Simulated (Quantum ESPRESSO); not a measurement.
Computed results, one entry a study.

SiC (Moissanite 3C): from the cell to the phonon bands. Symmetry: F-43m, No. 216, cubic system. Conventional cell: a = 4.326 Å, b = 4.326 Å, c = 4.326 Å, α = 90.00°, β = 90.00°, γ = 90.00°. Si has 4 C at 1.87 Å nearest. Nearest to C lie 4 Si at 1.87 Å. Farther neighbours are not listed. The calculation used DFT LDA, scalar-relativistic, plane waves, PseudoDojo norm-conserving pseudopotentials in Quantum ESPRESSO 7.5, with cutoff 90 Ry, 12×12×12 k-mesh, fixed occupations, response threshold 1.00e-18, field response on, 4×4×4 q-mesh in one of its runs. The space group after relaxation is F-43m. The volume per atom is 10.1 Å³ and the gap on the k-mesh is 1.31 eV. The highest optical zone-centre mode (no LO-TO term) is 798.1 cm⁻¹ and the highest mode moved by the LO-TO term is 973.9 cm⁻¹. The mean high-frequency dielectric constant is 6.88, the largest Born charge in size (third of the trace) is 2.72 e and the mean static dielectric constant is 10.2. The q mesh is 4×4×4. The lowest mode on the q mesh (acoustic ones at the zone centre apart) is 196.9 cm⁻¹, the zero-point energy per atom is 111.4 meV and the heat capacity at 300 K is 13.4 J/(mol atoms K). The vibrational entropy at 300 K is 8.40 J/(mol atoms K). The imaginary modes on the q mesh are none. SiC (Moissanite 3C) is dynamically stable on the 4×4×4 mesh; its spectrum reaches 974 cm⁻¹. At the LDA level the optical modes of SiC (Moissanite 3C) at the zone centre (no LO-TO term) lie at 798 cm⁻¹. These are harmonic frequencies at zero temperature: anharmonic shifts and linewidths and thermal expansion are left out.

```
CELL_PARAMETERS angstrom
-2.16277 0.00000 2.16277
0.00000 2.16277 2.16277
-2.16277 2.16277 0.00000
ATOMIC_POSITIONS crystal
Si 0.00000 0.00000 0.00000
C 0.25000 0.25000 0.25000
```

Measured cost of this study's runs, whether or not they are used above (LDA, SiC, 2 atoms), on shared hosts:

| program | run | k-mesh | cutoff | q-mesh | hardware | runs | wall time |
| --- | --- | --- | --- | --- | --- | --- | --- |
| Quantum ESPRESSO's pw.x | SCF | 8×8×8 | 90 Ry | – | 4 MPI ranks of Arm Neoverse V1 | 1 | 2.9 s |
| Quantum ESPRESSO's pw.x | cell relaxation | 10×10×10 | 108 Ry | – | 4 MPI ranks of Arm Neoverse V1 | 1 | 25 s |
| Quantum ESPRESSO's pw.x | SCF | 12×12×12 | 90 Ry | – | 4 MPI ranks of Arm Neoverse V1 | 3 | 6.6 to 9.4 s each |
| Quantum ESPRESSO's ph.x | phonons by linear response | 12×12×12 | 90 Ry | 4×4×4 | 4 MPI ranks of Arm Neoverse V1 | 1 | 46 min |
| Quantum ESPRESSO's q2r.x | real-space force constants | 12×12×12 | 90 Ry | 4×4×4 | 1 thread of Arm Neoverse V1 | 1 | 0.47 s |
| Quantum ESPRESSO's matdyn.x | phonon dispersion | 12×12×12 | 90 Ry | 4×4×4 | 1 thread of Arm Neoverse V1 | 2 | 0.47 to 0.48 s each |
| Quantum ESPRESSO's matdyn.x | phonon density of states | 12×12×12 | 90 Ry | 4×4×4 | 1 thread of Arm Neoverse V1 | 1 | 13 s |
| Quantum ESPRESSO's dynmat.x | zone-centre modes, IR and Raman | 12×12×12 | 90 Ry | – | 1 thread of Arm Neoverse V1 | 3 | 0.45 to 0.46 s each |
| Quantum ESPRESSO's dynmat.x | zone-centre modes, IR and Raman (altered settings) | 12×12×12 | 90 Ry | – | 1 thread of Arm Neoverse V1 | 1 | 0.45 s |
| Quantum ESPRESSO's ph.x | phonons by linear response | 12×12×12 | 90 Ry | – | 4 MPI ranks of Arm Neoverse V1 | 2 | 64 to 65 s each |

Each time is that of one step. Some steps read the files of earlier runs, which need not all be listed here.

[Host names and launcher messages were left out of these logs when they were recorded.]

[Logs are printed without paths, hosts, clocks, repeated set-up lines and the standing remarks that a program may print on its own settings, such as how far it seeks lower states.]

[Hosts, paths, dates, database ids (printed as entryN), source tags and the programs' standing remarks are cut or masked in the printed files.]
